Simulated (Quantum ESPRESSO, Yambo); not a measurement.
# BaS (Fm-3m): Bethe-Salpeter spectra with Yambo, part 3 of 3

Wanted: excitons and ε₂ of BaS (Fm-3m), with cost.

Quantum ESPRESSO 7.5 and Yambo 5.3.0; PBE and many-body steps on it, plane waves. Known limits of the many-body steps: not at the basis limit; bindings not settled in the k mesh.

So far. Step 9 (Finite momentum (q 3)): The lowest state lies at 4.023 eV.

### 11. Bands beyond the database

Level of this step: Bethe-Salpeter equation on PBE with a scissors shift with spin-orbit coupling, plane waves, norm-conserving pseudopotentials (Yambo).

Contents of bse10.in:

```
optics
bss
bse
em1s
dipoles
rim_cut
RandQpts= 1000000
RandGvec= 1 RL
Chimod= "HARTREE"
BSKmod= "SEX"
BSEmod= "resonant"
BSSmod= "d"
BSENGexx= 30 Ry
BSENGBlk= 6 Ry
% BSEQptR
 1 | 1 |
%
% BSEBands
 16 | 330 |
%
% BEnRange
 0 | 7 | eV
%
% BDmRange
 0.1 | 0.1 | eV
%
BEnSteps= 141
% BLongDir
 1 | 0 | 0 |
%
% BndsRnXs
 1 | 152 |
%
NGsBlkXs= 6 Ry
% LongDrXs
 1 | 1 | 1 |
%
% KfnQP_E
 1.422 | 1.0 | 1.0 |
%
WRbsWF
```

Command:

```sh
$ OMP_NUM_THREADS=2 mpirun -n 2 yambo -F bse10.in -J bse10,bse4_W -C bse10 > bse10.log
```

What it wrote:

```text
 Yambo, version 5.3.0

 [02] CORE Variables Setup
 =========================

  [... cell, symmetries and grids as in the set-up ...]

  [02.05] Energies & Occupations
  ==============================

  [X] === General ===
  [X] Electronic Temperature                        :  0.000000  0.000000 [eV K]
  [X] Bosonic    Temperature                        :  0.000000  0.000000 [eV K]
  [X] Finite Temperature mode                       : no
  [X] El. density                                   :  0.24558E+24 [cm-3]
  [X] Fermi Level                                   :  5.942697 [eV]

  [X] === Gaps and Widths ===
  [X] Conduction Band Min                           :  2.099342 [eV]
  [X] Valence Band Max                              :  0.000000 [eV]
  [X] Filled Bands                                  :  16
  [X] Empty Bands                                   :   17  310
  [X] Direct Gap                                    :  2.188624 [eV]
  [X] Direct Gap localized at k                     :   7
  [X] Indirect Gap                                  :  2.099342 [eV]
  [X] Indirect Gap between kpts                     :   1   7
  [X] Last valence band width                       :  1.088787 [eV]
  [X] 1st conduction band width                     :  3.430294 [eV]

 [03] Transferred momenta grid and indexing
 ==========================================

 IBZ Q-points                                      :   8
 BZ  Q-points                                      :   64

 K/Q-points units:
 rlu = crystal or reduced units; cc = cartesian coordinates; iku = interal k-units

 Q [1]          [rlu]:  0.000000  0.000000  0.000000
 Q [2]          [rlu]:  0.74313E-17  0.74313E-17  0.25000
 Q [3]          [rlu]: -0.14863E-16 -0.14863E-16 -0.50000
[...]
Eqp @ K [4]
[...]
Eqp @ K [5]
[...]
[... 2 further k-points ...]
  Eqp @ K [8]
[...]
7.081682  7.081682  7.118302  7.118302  7.702554  7.702554  8.284489  8.284489
    8.94847   8.94847  10.94281  10.94281  11.81618  11.81618  12.00802  12.00802

 [06] Dipoles
 ============

  [06.01] Setup: observables and procedures
  =========================================

  [WARNING] [r,Vnl^pseudo] included in position and velocity dipoles.

  [WARNING] In case H contains other non local terms, these are neglected

 [07] Static Dielectric Matrix
 =============================

 [08] Bethe Salpeter Equation driver
 ===================================

  [08.01] Bethe Salpeter Equation @q1
  ===================================

   [08.01.01] Transition pre-analysis @q1
   ======================================

   [08.01.02] Transition Groups build-up @q1
   =========================================

   [BSK] Transition groups (total):  16
   [BSK] Size (resonant):  19162
   [BSK]         (total):  19162
   [BSK] N. of matrices :  1

   [08.01.03] Loading Dipoles @q1
   ==============================

   [RD./bse4_W//ndb.dipoles]-------------------------------------------------------
    Brillouin Zone Q/K grids (IBZ/BZ)                :    8   64    8   64
    RL vectors                                       :  2421 [WF]
    Electronic Temperature                           :  0.000000 [K]
    Bosonic    Temperature                           :  0.000000 [K]
    *ERR*DIP band range                              :    1  152
    DIP band range limits                            :  16  17
    DIP e/h energy range                             : -1.000000 -1.000000 [eV]
    RL vectors in the sum                            :  2421
    [r,Vnl] included                                 : yes
    Bands ordered                                    : yes
    Direct v evaluation                              : no
    Approach used                                    : G-space v

[ERROR] STOP signal received while in[08.01.03] Loading Dipoles @q1
[ERROR] [DIP] Header not correct or missing while reading dipoles
```

The run stopped with an error.

The program's words: [ERROR] STOP signal received while in[08.01.03] Loading Dipoles @q1 [ERROR] [DIP] Header not correct or missing while reading dipoles

The fault put into this input: bands beyond the database.

### 12. Empty states on the mesh, 6×6×6 mesh, 90 bands

This step: Quantum ESPRESSO 7.5; DFT, PBE with spin-orbit coupling, plane waves, norm-conserving pseudopotentials.

Contents of pw.in:

```
&control
  calculation = 'nscf'
  prefix = 'x'
  outdir = 'o'
  pseudo_dir = 'pseudo'
/
&system
  ibrav = 0
  nat = 2
  ntyp = 2
  ecutwfc = 40.0
  nbnd = 90
  force_symmorphic = .true.
  noncolin = .true.
  lspinorb = .true.
/
&electrons
  conv_thr = 1e-9
  electron_maxstep = 80
  diago_full_acc = .true.
  diago_thr_init = 5e-6
/
ATOMIC_SPECIES
  Ba 137.33 Ba.upf
  S 32.06 S.upf
CELL_PARAMETERS angstrom
  0.0000000000 3.1937500000 3.1937500000
  3.1937500000 0.0000000000 3.1937500000
  3.1937500000 3.1937500000 0.0000000000
ATOMIC_POSITIONS crystal
  Ba 0.0000000000 0.0000000000 0.0000000000
  S 0.5000000000 0.5000000000 0.5000000000
K_POINTS automatic
  6 6 6 0 0 0
```

Command:

```sh
$ OMP_NUM_THREADS=1 mpirun -n 4 pw.x -nk 4 -in pw.in > pw.out
```

What it wrote:

```text
[banner, memory and clock lines left out]
Program PWSCF v.7.5 starts

     Atomic positions and unit cell read from directory:
     o/x.save/

     Message from routine setup:
     using ibrav=0 with symmetry is DISCOURAGED, use correct ibrav instead

     G-vector sticks info

     bravais-lattice index     =            0
     lattice parameter (alat)  =       8.5352  a.u.
     unit-cell volume          =     439.6725 (a.u.)^3
     number of atoms/cell      =            2
     number of atomic types    =            2
     number of electrons       =        16.00
[...]
39.6078  39.6106

          k = 0.1179 0.1179-0.1179 (  1877 PWs)   bands (ev):

[...]
38.7831  38.7831

          k = 0.2357 0.2357-0.2357 (  1886 PWs)   bands (ev):

[...]
33.0418  33.0418  34.7805  34.7805  34.8627  34.8627  35.0343  35.0343
    37.2080  37.2080  37.2312  37.2312  37.8291  37.8291  37.8777  37.8777
    38.2743  38.2743

          k =-0.3536-0.3536 0.3536 (  1892 PWs)   bands (ev):

     [... further k-points ...]

     highest occupied, lowest unoccupied level (ev):     5.9427    8.0420

     XML data file, pseudopotentials, collected wavefunctions
```

The job ended after 13 s (4 MPI ranks; peak memory 0.32 GiB; 52 s of CPU time).

Numbers from this step:

```yaml
gap: 2.099 eV
k_of_the_valence_top: 0, 0, 0
k_of_the_conduction_bottom: 0, -0.5, -0.5
least_direct_gap: 2.189 eV
k_points_computed: 16
lowest_point_of_the_top_converged_band_above_the_valence_top: 31.95 eV
```

On this mesh the gap is 2.099 eV.

### 13. Conversion and set-up

This step: Yambo 5.3.0; conversion and set-up on PBE with spin-orbit coupling, plane waves, norm-conserving pseudopotentials.

Command:

```sh
$ (cd o/x.save; p2y > p2y.log; mv SAVE ../..); yambo > setup.log
```

What it wrote:

```text
 Yambo, version 5.3.0

 [02] CORE Variables Setup
 =========================

  [02.01] Unit cells
  ==================

  Cell kind             :  FCC
  Atoms in the cell     :  Ba  S
  number of Ba atoms    :  1
  number of S  atoms    :  1

  List of atomic masses
  Mass of Ba    :  137.3300
  Mass of S     :  32.06000

  List of atomic coordinates    : [cc]
  Ba1       :  0.000000  0.000000  0.000000  order 1
  S1       :  6.035313  6.035313  6.035313  order 2

  Alat factors          :  6.035313  6.035313  6.035313 [a.u.]
  Direct lattice volume :  439.6725 [a.u.]
[...]
Q [ 1]         [rlu]:  0.000000  0.000000  0.000000
 Q [ 2]         [rlu]:  0.40418E-17  0.40418E-17  0.16667
 Q [ 3]         [rlu]:  0.80835E-17  0.80835E-17  0.33333
[...]
Q [ 8]         [rlu]: -0.68184E-16  0.16667     -0.33333
 Q [ 9]         [rlu]: -0.69886E-17  0.16667     -0.16667
 Q [10]         [rlu]:  0.99317E-17  0.33333      0.33333
     [... 4 further rows ...]
 Q [15]         [rlu]:  0.166667  0.333333 -0.333333
 Q [16]         [rlu]:  0.166667 -0.500000 -0.333333

  [03.01] X indexes
  =================

   [03.01.01] Sigma indexes
   ========================

 [06] Game Over & Game summary
```

### 14. k mesh (6×6×6)

This step: Bethe-Salpeter equation on PBE with a scissors shift with spin-orbit coupling, plane waves, norm-conserving pseudopotentials.

bse12.in, as its differences from bse10.in of step 11:

```diff
@@ -13,3 +13,3 @@
 BSENGexx= 30 Ry
-BSENGBlk= 6 Ry
+BSENGBlk= 4 Ry
 % BSEQptR
@@ -18,3 +18,3 @@
 % BSEBands
- 16 | 330 |
+ 13 | 22 |
 %
@@ -31,5 +31,5 @@
 % BndsRnXs
- 1 | 152 |
+ 1 | 90 |
 %
-NGsBlkXs= 6 Ry
+NGsBlkXs= 4 Ry
 % LongDrXs
```

Command:

```sh
$ OMP_NUM_THREADS=2 mpirun -n 2 yambo -F bse12.in -J bse12 -C bse12 > bse12.log
```

What it wrote:

```text
 Yambo, version 5.3.0

 [02] CORE Variables Setup
 =========================

  [... cell, symmetries and grids as in the set-up ...]

  [02.05] Energies & Occupations
  ==============================

  [X] === General ===
  [X] Electronic Temperature                        :  0.000000  0.000000 [eV K]
  [X] Bosonic    Temperature                        :  0.000000  0.000000 [eV K]
  [X] Finite Temperature mode                       : no
  [X] El. density                                   :  0.24558E+24 [cm-3]
[...]
[08.01.04] Independent Particles properties @q1
   ===============================================

   ==========================================================

   [BSE] Exchange components :  1291
   [BSE] Correlation components :    65   385

    [08.01.05.01] Screened interaction header I/O
    =============================================

    [08.01.05.02] Main kernel loop
    ==============================

    [08.01.05.03] Wave-Function Phases
    ==================================

    [BSE] WF phases found       :  30.33854 [o/o]

   [08.01.06] BSE solver(s) @q1
   ============================

   [08.01.07] Diago Solver @q1
   ===========================

 [11] Game Over & Game summary
```

Numbers from this step:

```
transitions in the window                                      : 5184
direct gap of the transition levels                            : 3.611 eV
lowest state                                                   : 3.244 eV
first strong exciton (over a fiftieth of the strongest listed) : 3.247 eV
binding of the lowest state below the direct gap               : 0.3671 eV
Coulomb term of one mesh cell                                  : 0.3752 eV
```

The binding is 0.98 times the screened Coulomb term of one mesh cell (0.38 eV), so it is not shown settled.

The lowest state lies at 3.244 eV, 0.367 eV under the direct gap.

The window of bands is narrower than in the first exciton run, so this row is not like for like with it.

### 15. The runs together

| run | mesh | transitions | broadening (eV) | direct gap (eV) | lowest state (eV) | binding (eV) | mesh cell's term (eV) | tallest peak (eV) | height |
| --- | --- | --- | --- | --- | --- | --- | --- | --- | --- |
| excitons | 4×4×4 | 4608 | 0.1 | 3.611 | 3.090 | 0.521 | 0.536 | 5.65 | 15.2 |
| levels from G0W0 | 4×4×4 | 2304 | 0.1 | 3.611 | 3.098 | 0.513 | 0.536 | 6.85 | 10.3 |
| beyond Tamm-Dancoff | 4×4×4 | 1536 | 0.1 | 3.611 | 3.104 | 0.507 | 0.536 | 5.70 | 8.22 |
| finite momentum (q 2) | 4×4×4 | 1536 | 0.1 | - | 3.651 | - | - | 6.85 | 8.02 |
| finite momentum (q 3) | 4×4×4 | 1536 | 0.1 | - | 4.023 | - | - | 5.75 | 1.50 |
| RPA with local fields (no direct term) | 4×4×4 | 4608 | 0.1 | 3.611 | - | - | - | 8.20 | 8.29 |
| k mesh (6×6×6) | 6×6×6 | 5184 | 0.1 | 3.611 | 3.244 | 0.367 | 0.375 | 6.15 | 9.04 |

### 16. Results

| Property | Result |
| --- | --- |
| excitons | lowest state 3.090 eV (not settled in the k mesh) |
| levels from G0W0 | lowest state 3.098 eV (not settled in the k mesh) |
| beyond Tamm-Dancoff | lowest state 3.104 eV (not settled in the k mesh) |
| finite momentum (q 2) | lowest state 3.651 eV (not settled in the k mesh) |
| finite momentum (q 3) | lowest state 4.023 eV (not settled in the k mesh) |
| RPA with local fields (no direct term) | tallest peak 8.2 eV |
| k mesh (6×6×6) | lowest state 3.244 eV (not settled in the k mesh) |

On the 4×4×4 mesh the lowest exciton lies at 3.090 eV, 0.521 eV below the direct gap; one cell of the mesh carries a screened Coulomb term of 0.54 eV, so this binding is not shown settled. That state is dark or weak; the first strong one lies at 3.096 eV. Bindings below are those of the lowest state. Levels from G0W0, against «excitons (4×4×4)»: the lowest state moves by +0.008 eV (keys changed: BSEBands, BEnRange, BEnSteps, KfnQP_E and the band window). Beyond Tamm-Dancoff, against «excitons (4×4×4)»: the lowest state moves by +0.014 eV (keys changed: BSEBands, BSEmod, BEnRange, BEnSteps and the band window). Finite momentum (q 2), against «excitons (4×4×4)»: the lowest state moves by +0.561 eV (keys changed: BSEBands, BSEQptR, BEnRange, BEnSteps and the band window). Finite momentum (q 3), against «excitons (4×4×4)»: the lowest state moves by +0.933 eV (keys changed: BSEBands, BSEQptR, BEnRange, BEnSteps and the band window). RPA with local fields (no direct term), against «excitons (4×4×4)»: the tallest peak goes from 5.65 eV to 8.20 eV (keys changed: BSKmod, BSSmod and BSHayTrs). k mesh (6×6×6), against «excitons (4×4×4)»: the lowest state moves by +0.153 eV (keys changed: BndsRnXs, NGsBlkXs, BSEBands, BSENGBlk, BEnRange, BEnSteps, the mesh and the band window). A rigid shift treats all transitions alike. In the G0W0 table the openings from the upper filled bands to the empty bands at the same k run from +1.31 to +1.95 eV (median +1.54), where the shift is +1.42 eV, so peaks stand off by such differences. Lines within a few meV of each other can be one level split by numerical noise, or distinct levels. Screening is static and electronic alone, and only transitions inside the band window count.

[Paths, hosts, dates, memory and timing lines, banners, echoed tables and standing remarks are left out of the program output.]

[Logs are printed without paths, hosts, clocks, repeated set-up lines and the standing remarks that a program may print on its own settings, such as how far it seeks lower states.]

[Runs of the session that timed out or met a known fault of the program may be left out.]

[Hosts, paths, dates, database ids (printed as entryN), source tags and the programs' standing remarks are cut or masked in the printed files.]
